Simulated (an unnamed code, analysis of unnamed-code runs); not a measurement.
# Spin states of V_Li in LiTaF6 (R-3)

Aim: which arrangement of moments on the neighbours of V_Li in LiTaF6 (R-3) lies lowest at charge 0? Model: a cell of 64 host atoms with 1 Li taken out, one relaxed structure.

Method: plane-wave PAW DFT, PBEsol; single point of a defect supercell from a chosen pattern of moments, total moment held, in the unnamed code.

### Step 1. The starting structure

The cell holds 63 atoms: 7 Li, 8 Ta and 48 F. Cell: a = 11.134 Å, b = 11.134 Å, c = 11.134 Å, α = 60.0°, β = 60.0°, γ = 60.0°. It derives from LiTaF6 (space group R-3). Nearest the centre at fractional (0.250, 0.750, 0.750): F26 at 2.06 Å, F31 at 2.06 Å, F27 at 2.06 Å, F29 at 2.07 Å, F30 at 2.07 Å, F28 at 2.07 Å, Ta49 at 3.93 Å, Ta18 at 3.93 Å.

The cell's shortest repeat is 11.1 Å.

### Step 2. The first start

Dangling bonds can carry their moments parallel or opposed, and an SCF tends to stay where it starts, so several patterns are tried without symmetry.

Starting moments of +1, −1 or 0 μB sit on F26, F31, F27 and F29; their sum is held.

signs.q0_M1.pbesol.0/input.yaml reads:

```yaml
crystal:
  lattice:
    - [5.56337654, 3.21201698, 9.09339948]
    - [-5.56337654, 3.21201698, 9.09339948]
    - [0.0, -6.42403385, 9.09339952]
  atoms:
    - { symbol: Li, position: [0.25007585959, 0.25034404342, 0.24970229677] }
    - { symbol: Ta, position: [0.00050139179, 0.00021359516, -0.0008259111] }
    - { symbol: F, position: [0.37736728822, 0.12278746726, 0.37983646288] }
    - { symbol: F, position: [0.12099605123, 0.38178011492, 0.37614944042] }
    - { symbol: F, position: [0.38328778435, 0.37414987438, 0.12361913805] }
    - { symbol: F, position: [0.12281681038, 0.37784793344, 0.11950561526] }
    - { symbol: F, position: [0.37915461188, 0.11886193827, 0.12328586366] }
    - { symbol: F, position: [0.11688772202, 0.12655841004, 0.37570099482] }
    - { symbol: Li, position: [0.25011269928, 0.25024558745, 0.74967871845] }
    - { symbol: Ta, position: [0.00055739177, 0.00015593943, 0.49967271536] }
    - { symbol: F, position: [0.37658107907, 0.12166705682, 0.88103716233] }
    - { symbol: F, position: [0.12075973889, 0.38114411536, 0.87641615638] }
    - { symbol: F, position: [0.38400926228, 0.37329687093, 0.61805043594] }
    - { symbol: F, position: [0.12357464571, 0.37896081798, 0.61840843196] }
    - { symbol: F, position: [0.37948771373, 0.11940311606, 0.62291204458] }
    - { symbol: F, position: [0.11645678373, 0.12696571101, 0.88122051182] }
    - { symbol: Li, position: [0.25014895717, 0.75029554318, 0.2496684932] }
    - { symbol: Ta, position: [-2.531296e-05, 0.50074166785, -0.00042437326] }
    - { symbol: F, position: [0.37821414537, 0.61994105184, 0.37893655114] }
    - { symbol: F, position: [0.11985840472, 0.88292984189, 0.37413775909] }
    - { symbol: F, position: [0.38131217043, 0.87695765113, 0.1207358235] }
    - { symbol: F, position: [0.12203912293, 0.88046291804, 0.12043069983] }
    - { symbol: F, position: [0.38041899848, 0.61775519991, 0.12509581701] }
    - { symbol: F, position: [0.11899571474, 0.62362847739, 0.37863837892] }
    - { symbol: Ta, position: [9.175557e-05, 0.50037068893, 0.49972425663] }
    - { symbol: F, position: [0.37742146094, 0.61830306357, 0.88466038853], spin: 1.0 }
    - { symbol: F, position: [0.12071889637, 0.8859937489, 0.87625459677], spin: 1.0 }
    - { symbol: F, position: [0.38701095717, 0.87602572626, 0.61756771964] }
    - { symbol: F, position: [0.12282885294, 0.88226883626, 0.61457630153], spin: 0.0 }
    - { symbol: F, position: [0.37961722139, 0.6142219456, 0.62315977446] }
    - { symbol: F, position: [0.11330125894, 0.62451416722, 0.88169239869], spin: -1.0 }
    - { symbol: Li, position: [0.75016071505, 0.25026674875, 0.24954873547] }
    - { symbol: Ta, position: [0.50011194078, 0.00032311457, -0.00033165609] }
    - { symbol: F, position: [0.87541699073, 0.12198199139, 0.37997019762] }
    - { symbol: F, position: [0.62342776239, 0.38106112138, 0.37435901742] }
    - { symbol: F, position: [0.88144107066, 0.37446249407, 0.12143451049] }
    - { symbol: F, position: [0.62482995681, 0.37862834502, 0.11926791226] }
    - { symbol: F, position: [0.8768877899, 0.11942643743, 0.1247884913] }
    - { symbol: F, position: [0.61880969327, 0.12614175497, 0.3777398915] }
    - { symbol: Li, position: [0.75013850401, 0.25031711172, 0.74965215991] }
    - { symbol: Ta, position: [0.50028119328, -0.00013951666, 0.49969873708] }
    - { symbol: F, position: [0.87478298035, 0.12349433524, 0.88212636093] }
    - { symbol: F, position: [0.62305135516, 0.37962380898, 0.87768386125] }
    - { symbol: F, position: [0.88121759264, 0.37707248849, 0.62082556139] }
    - { symbol: F, position: [0.62566917599, 0.37689499124, 0.61703226563] }
    - { symbol: F, position: [0.8772049854, 0.12101017879, 0.62160410994] }
    - { symbol: F, position: [0.61889454438, 0.12370742667, 0.87860382719] }
    - { symbol: Li, position: [0.75009888553, 0.75028478037, 0.24966907224] }
    - { symbol: Ta, position: [0.49966739853, 0.50050823041, -0.00041240544] }
    - { symbol: F, position: [0.87653384206, 0.62176242984, 0.38111623873] }
    - { symbol: F, position: [0.62459913737, 0.88443577997, 0.37242460052] }
    - { symbol: F, position: [0.88087110115, 0.87709233389, 0.1211367501] }
    - { symbol: F, position: [0.62368214506, 0.87894852805, 0.11826200621] }
    - { symbol: F, position: [0.87561323526, 0.61614682961, 0.12687562564] }
    - { symbol: F, position: [0.6193782299, 0.62338333401, 0.37815506132] }
    - { symbol: Li, position: [0.75009790976, 0.75038580377, 0.74967165305] }
    - { symbol: Ta, position: [0.49985261769, 0.50015561886, 0.50009111431] }
    - { symbol: F, position: [0.87359436278, 0.61949769423, 0.88321810127] }
    - { symbol: F, position: [0.62105198612, 0.88175004048, 0.87607279883] }
    - { symbol: F, position: [0.8801780394, 0.87776296023, 0.62005562866] }
    - { symbol: F, position: [0.62667895782, 0.88118083241, 0.61603097982] }
    - { symbol: F, position: [0.87922732828, 0.61900612198, 0.62324906838] }
    - { symbol: F, position: [0.62000748896, 0.62294315836, 0.87920212621] }
  host:
    repeats: [2, 2, 2]
    atoms:
      - { symbol: Li, position: [0.5, 0.5, 0.5] }
      - { symbol: Ta, position: [0.0, 0.0, 0.0] }
      # ... 6 more atoms of the perfect host
  symmetry: { detect: false }
basis:
  ecutwfc: 420
  xc_grid: 2
hamiltonian:
  xc: pbesol
kpoints:
  mp_grid: { grid: [1, 1, 1] }
magnetization:
  spin_polarized: true
  initial_magnetization: 1
  spin_locking: { lock_magnetization: hard }
scf:
  occupations: { method: fermi_dirac, width: 0.01 }
  max_iter: 80
  lower_state_search: "off"
output:
  forces: true
```

Launch:

```bash
$ dft run input.yaml --threads 4 --pin off --max-ram 7536MiB --backend cpu --events-out ev --progress --plain --runs-dir out
```

Numbers of over 12 decimals in the logs are rounded to 6 here.

The program printed:

```text
[... repeated set-up lines and file paths are left out, and long positions are rounded to six places ...]
Engine: dft, aarch64-unknown-linux-gnu
Pseudopotentials: kind: paw
Pseudopotential: Li, paw, valence charge 3, recommended cutoff 420 eV (normal), Li.paw
Pseudopotential: Ta, paw, valence charge 13, recommended cutoff 420 eV (normal), Ta.paw
Pseudopotential: F, paw, valence charge 7, recommended cutoff 420 eV (normal), F.paw
Functional definition: PBEsol
  exchange = pbesol_x
  correlation = pbesol_c
Crystal: 63 atoms, lattice volume = 974.976 Å³
Basis set: ecut = 420 eV, 19063 PW (Γ), exchange–correlation on 150×150×150 points (8 copies of the dense FFT grid, shifted against one another)
Bands: 294, of which v1, the nominal top of the filled ones, is band 231 counted from 1 (230 counted from 0)
Symmetry: 1 space group operations
k-points: 1
Non-local potential: Li, projectors of the file, l = 0: 3, l = 1: 2, l = 2: 1
Non-local potential: Ta, projectors of the file, l = 0: 3, l = 1: 2, l = 2: 2, l = 3: 1
Non-local potential: F, projectors of the file, l = 0: 2, l = 1: 2, l = 2: 1
PAW form: soft (Blöchl's): semilocal exchange-correlation on the pseudo side does not see the compensation charge
PAW frozen core: Ta, regenerated for the run's functional, and the local potential with it (the file was generated under x = pbe(κ = 0.804, μ = 0.219515), c = pbe(β = 0.066725))
PAW frozen core: F, regenerated for the run's functional, and the local potential with it (the file was generated under x = pbe(κ = 0.804, μ = 0.219515), c = pbe(β = 0.066725))
PAW one-centre angular grid: Li, 110 points (default); XC on 64 Gauss nodes
PAW one-centre angular grid: Ta, 590 points (default); XC on 64 Gauss nodes
PAW one-centre angular grid: F, 110 points (default); XC on 64 Gauss nodes
Initial density: superposition of atomic densities (chi_scale 0.1, normalization cell, long waves kept (reshape's long-wave potential 0.18 eV rms))
Starting moments: Σ|m| = 3 μB on 3 of 63 sites
Initial wavefunctions: pseudopotential atomic-orbital guess
Functional: x = pbesol(κ = 0.804, μ = 0.123457), c = pbesol(β = 0.046)
SCF iter   1: F=—  HF=-118376.410885 eV  |F-HF|=—  |Δ(HF+E_count)|=         —  Δρ=4.06e-2 (↑4.06e-2 ↓4.00e-2)  dr2=8.26e1  dr2_m=1.49e0  M=1.000 μB ∫|m|=1.898 μB  β_m=0.30  ethr=3.10e-3  ⟨swp⟩=6.0  Hψ=2176  notcnv=0  defer=10
preconditioner: auto → Resta (q_TF=auto, 2.408 Å⁻¹)  ε∞=3.6  [insulator: Δε(μ)=0.099 eV  Ē_g=14.459 eV  σ=0.010 eV  W_gap=0.99  n_scr=258 (ndim 8)  ℏωp=23.3 eV  f_vac=0.211  D(μ)=1.44/eV (n_scr^D=0)  ε∞_Penn≈3.6]
spin=Collinear: Resta preconditioning applied to the charge; magnetization (m = ρ↑ − ρ↓) channel mixes plain (no charge-response kernel on spin).
SCF iter   2: F=—  HF=-118363.068643 eV  |F-HF|=—  |Δ(HF+E_count)|=    1.33e1  Δρ=2.74e-2 (↑2.03e-2 ↓2.74e-2)  dr2=1.43e1  dr2_m=2.14e0  M=1.000 μB ∫|m|=1.492 μB  β_m=0.30  ethr=3.10e-3  ⟨swp⟩=3.0  Hψ=1129  notcnv=0  defer=103
SCF iter   3: F=—  HF=-118361.184525 eV  |F-HF|=—  |Δ(HF+E_count)|=    1.88e0  Δρ=1.64e-2 (↑1.62e-2 ↓1.64e-2)  dr2=9.63e0  dr2_m=5.72e-1  M=1.000 μB ∫|m|=1.398 μB  β_m=0.30  ethr=3.10e-3  ⟨swp⟩=4.0  Hψ=1018  notcnv=0  defer=104
SCF iter   4: F=—  HF=-118360.103267 eV  |F-HF|=—  |Δ(HF+E_count)|=    1.08e0  Δρ=1.85e-2 (↑8.46e-3 ↓1.85e-2)  dr2=3.04e0  dr2_m=1.11e0  M=1.000 μB ∫|m|=1.349 μB  β_m=0.30  ethr=2.09e-3  ⟨swp⟩=3.5  Hψ=1211  notcnv=0  defer=100
SCF iter   5: F=—  HF=-118360.276780 eV  |F-HF|=—  |Δ(HF+E_count)|=   1.74e-1  Δρ=1.35e-2 (↑7.98e-3 ↓1.35e-2)  dr2=2.15e0  dr2_m=6.07e-1  M=1.000 μB ∫|m|=1.276 μB  β_m=0.30  ethr=6.58e-4  ⟨swp⟩=5.5  Hψ=1342  notcnv=0  defer=96
SCF iter   6: F=—  HF=-118360.051029 eV  |F-HF|=—  |Δ(HF+E_count)|=   2.26e-1  Δρ=9.32e-3 (↑5.18e-3 ↓9.32e-3)  dr2=6.58e-1  dr2_m=3.38e-1  M=1.000 μB ∫|m|=1.211 μB  β_m=0.30  ethr=4.66e-4  ⟨swp⟩=6.0  Hψ=1120  notcnv=0  defer=95
[...]
SCF iter  20: F=—  HF=-118360.065242 eV  |F-HF|=—  |Δ(HF+E_count)|=   4.06e-4  Δρ=1.60e-4 (↑4.96e-5 ↓1.60e-4)  dr2=3.16e-4  dr2_m=5.98e-5  M=1.000 μB ∫|m|=1.145 μB  β_m=0.21  ethr=3.78e-7  ⟨swp⟩=2.0  Hψ=799  notcnv=0  defer=77
SCF iter  21: F=—  HF=-118360.065221 eV  |F-HF|=—  |Δ(HF+E_count)|=   2.11e-5  Δρ=8.10e-5 (↑2.74e-5 ↓8.10e-5)  dr2=5.39e-5  dr2_m=1.88e-5  M=1.000 μB ∫|m|=1.145 μB  β_m=0.21  ethr=6.84e-8  ⟨swp⟩=2.0  Hψ=613  notcnv=0  defer=77
SCF iter  22: F=—  HF=-118360.067213 eV  |F-HF|=—  |Δ(HF+E_count)|=   1.99e-3  Δρ=8.29e-5 (↑2.22e-5 ↓8.29e-5)  dr2=6.11e-5  dr2_m=1.70e-5  M=1.000 μB ∫|m|=1.145 μB  β_m=0.18  ethr=1.17e-8  ⟨swp⟩=1.0  Hψ=588  notcnv=0  defer=77
SCF iter  23: F=—  HF=-118360.067213 eV  |F-HF|=—  |Δ(HF+E_count)|=   5.39e-7  Δρ=4.76e-5 (↑1.59e-5 ↓4.76e-5)  dr2=1.69e-5  dr2_m=5.54e-6  M=1.000 μB ∫|m|=1.145 μB  β_m=0.19  ethr=1.17e-8  ⟨swp⟩=1.0  Hψ=511  notcnv=0  defer=77
SCF iter  24: F=—  HF=-118360.067213 eV  |F-HF|=—  |Δ(HF+E_count)|=   3.06e-7  Δρ=3.43e-5 (↑9.96e-6 ↓3.43e-5)  dr2=8.84e-6  dr2_m=2.93e-6  M=1.000 μB ∫|m|=1.145 μB  β_m=0.17  ethr=3.66e-9  ⟨swp⟩=1.0  Hψ=511  notcnv=0  defer=77
SCF iter  25: F=—  HF=-118360.067212 eV  |F-HF|=—  |Δ(HF+E_count)|=   2.99e-7  Δρ=1.79e-5 (↑5.22e-6 ↓1.79e-5)  dr2=2.43e-6  dr2_m=7.82e-7  M=1.000 μB ∫|m|=1.145 μB  β_m=0.15  ethr=1.92e-9  ⟨swp⟩=1.0  Hψ=511  notcnv=0  defer=77
SCF iter  26: F=—  HF=-118360.067212 eV  |F-HF|=—  |Δ(HF+E_count)|=   7.09e-8  Δρ=5.23e-6 (↑2.97e-6 ↓5.23e-6)  dr2=3.41e-7  dr2_m=7.19e-8  M=1.000 μB ∫|m|=1.145 μB  β_m=0.17  ethr=5.28e-10  ⟨swp⟩=1.0  Hψ=511  notcnv=0  defer=77
SCF iter  27: F=—  HF=-118360.067212 eV  |F-HF|=—  |Δ(HF+E_count)|=   1.53e-8  Δρ=6.61e-6 (↑2.49e-6 ↓6.61e-6)  dr2=3.61e-7  dr2_m=1.29e-7  M=1.000 μB ∫|m|=1.145 μB  β_m=0.17  ethr=7.39e-11  ⟨swp⟩=1.5  Hψ=512  notcnv=0  defer=77
SCF iter  28: F=-118360.067212 eV  HF=-118360.067212 eV  |F-HF|=1.53e-8  |Δ(HF+E_count)|=   6.52e-9  Δρ=2.02e-6 (↑1.98e-6 ↓2.02e-6)  dr2=3.75e-8  dr2_m=2.45e-8  M=1.000 μB ∫|m|=1.145 μB  ethr=2.17e-11  ⟨swp⟩=2.0  Hψ=1385  notcnv=0
SCF 1 converged in 28 iterations: F = -118360.067212 eV  dr2 = 3.75e-8
[...]
SCF converged after 28 iterations
Stability checked in part: among states of this total moment the steps that led to this state did not find it unstable. No probe was made; neither looks for a lower state of another moment (fixed_total_moment; see scf.lower_state_search)
Magnetization: 1.0000 μB (231.0000 up, 230.0000 down)
Absolute magnetization: 1.1459 μB (∫|ρ↑−ρ↓|, with the PAW one-centre terms)
Spin contamination: 0.0004 ħ² per cell (⟨S²⟩ above its minimum at these occupations)
Per-site moments (μB) at R_I (Å): [(-0.000115935, 0.834626), (-0.00308797, 0.770156), (0.019568, 0.788223), [... 60 left out ...]
Free energy (F): -118360.067212 eV
Harris-Foulkes:  -118360.067212 eV  (|F-HF|=1.53e-8)
Internal energy: -118360.048117 eV  (E = F + TS)
E sigma→0 (E₀):  -118360.057665 eV
Entropy (-TS):   -0.019095 eV (-0.303 meV/atom)
Fermi energy:    -1.012966 (↑ 2.066793, ↓ -1.012966) eV
--- Per-component energies (eV) ---
  E_band       = -6034.848420
  E_kinetic    = 12901.529558
  E_local      = -47682.208692  (includes V_loc(G=0)·N_el)
  E_nonlocal   = 3444.197738
  E_hartree    = 18002.742472
  E_xc         = -5548.602055
  E_vxc        = -6544.789887  (∫ρ·V_xc dr)
  E_paw        = -75611.259252  (= ΣΔE_a)
  E_vpaw       = -4159.140899  (= ΣTr[D̂ρ^β])
  E_aug_tail   = 0.099142  (compensation charges beyond the density's cutoff)
  E_ewald      = -23870.293446
  E_core_change = 3.746418  (= ΣΔE_core)
  E_smearing   = -0.019095  (= −TS)
  E_closure    = 0.000000  (closes the sum)
  Σ components = -118360.067212   (vs F -118360.067212, Δ=0.00e0)
--- Forces (eV/Å), atoms counted from 1 ---
  atom   1  Li    -0.00001510     0.00027918    -0.00003322
  atom   2  Ta     0.00500069     0.00310750    -0.00452130
  [... 15 atoms left out ...]
  atom  18  Ta     0.00013186     0.00585711     0.00385833
  [... 7 atoms left out ...]
  atom  26  F      0.00250950    -0.00172252     0.00309358
  atom  27  F     -0.00279876    -0.00086966     0.00255992
  atom  28  F      0.00021845     0.00212310     0.00231330
  atom  29  F     -0.00253400     0.00159807    -0.00252389
  atom  30  F      0.00204868     0.00155953    -0.00229989
  atom  31  F     -0.00045069    -0.00168412    -0.00191765
  [... 17 atoms left out ...]
  atom  49  Ta    -0.00471679     0.00382368    -0.00465471
  [... 7 atoms left out ...]
  atom  57  Ta    -0.00556047    -0.00261445     0.00485304
  [... 6 atoms left out ...]
  max |Σ_I F_I| component: 2.40e-5 eV/Å
```

The job ended after 38 s (4 threads of Arm Neoverse V1, shared host; peak memory 1.9 GiB).

The column dr2 measures how far the density is from self-consistency, as an energy; F and HF (Harris–Foulkes) agree once it is small.

### Step 3. All starts

The runs differ in the starting moments and the total held.

| functional | start | total (μB) | E = F + TS over the lowest (eV) | F26 | F31 | F27 | F29 | ∫\|m\| (μB) |
| --- | --- | --- | --- | --- | --- | --- | --- | --- |
| PBEsol | 1 -1 1 0 | 1 | 0.000 | 0.05 | 0.05 | 0.05 | 0.05 | 1.15 |
| PBEsol | -1 1 0 1 | 1 | 0.000 | 0.05 | 0.05 | 0.05 | 0.05 | 1.15 |
| PBEsol | 1 0 0 0 | 1 | 0.000 | 0.05 | 0.05 | 0.05 | 0.05 | 1.15 |
| PBEsol | 1 0 1 1 | 3 | 6.357 | 0.07 | 0.07 | 0.07 | 0.07 | 3.07 |
| PBEsol | 1 1 0 1 | 3 | 6.357 | 0.07 | 0.07 | 0.07 | 0.07 | 3.07 |
| PBEsol | 0 0 1 0 | 1 | 0.000 | 0.05 | 0.05 | 0.05 | 0.05 | 1.15 |

### Step 4. Results

```
lowest total moment (PBEsol) : 1 μB
next total moment (PBEsol)   : 3 μB, 6.357 eV higher
```

Under PBEsol the 6 starts end in 2 distinct energies; a total of 1 μB lies lowest, 6.357 eV under 3 μB. In the lowest state the spheres of these neighbours hold 0.20 of the 1 μB, so most of the spin lies outside them or farther off. All runs stand on the structure relaxed at a total moment of 1 μB, which favours that state; relaxing each could change the order of states within some tenths of an eV. The smearing term reaches 55 meV, since levels at the Fermi energy are partly filled, so differences of that size aren't settled. Limits: sampling at the zone centre alone can move energies of charged and open-shell states by tenths of an eV or more in cells of this size; PBEsol makes the gap too small and tends to spread out bound carriers; spin–orbit coupling, which can matter with heavy atoms, is left out.

[Logs are printed without paths, hosts, clocks, repeated set-up lines and the standing remarks that a program may print on its own settings, such as how far it seeks lower states.]

[Hosts, paths, dates, database ids (printed as entryN), source tags and the programs' standing remarks are cut or masked in the printed files.]

[For some hosts the program warned that the k-mesh of the response run may be too coarse for force constants and the static dielectric constant; such warnings are not shown here.]
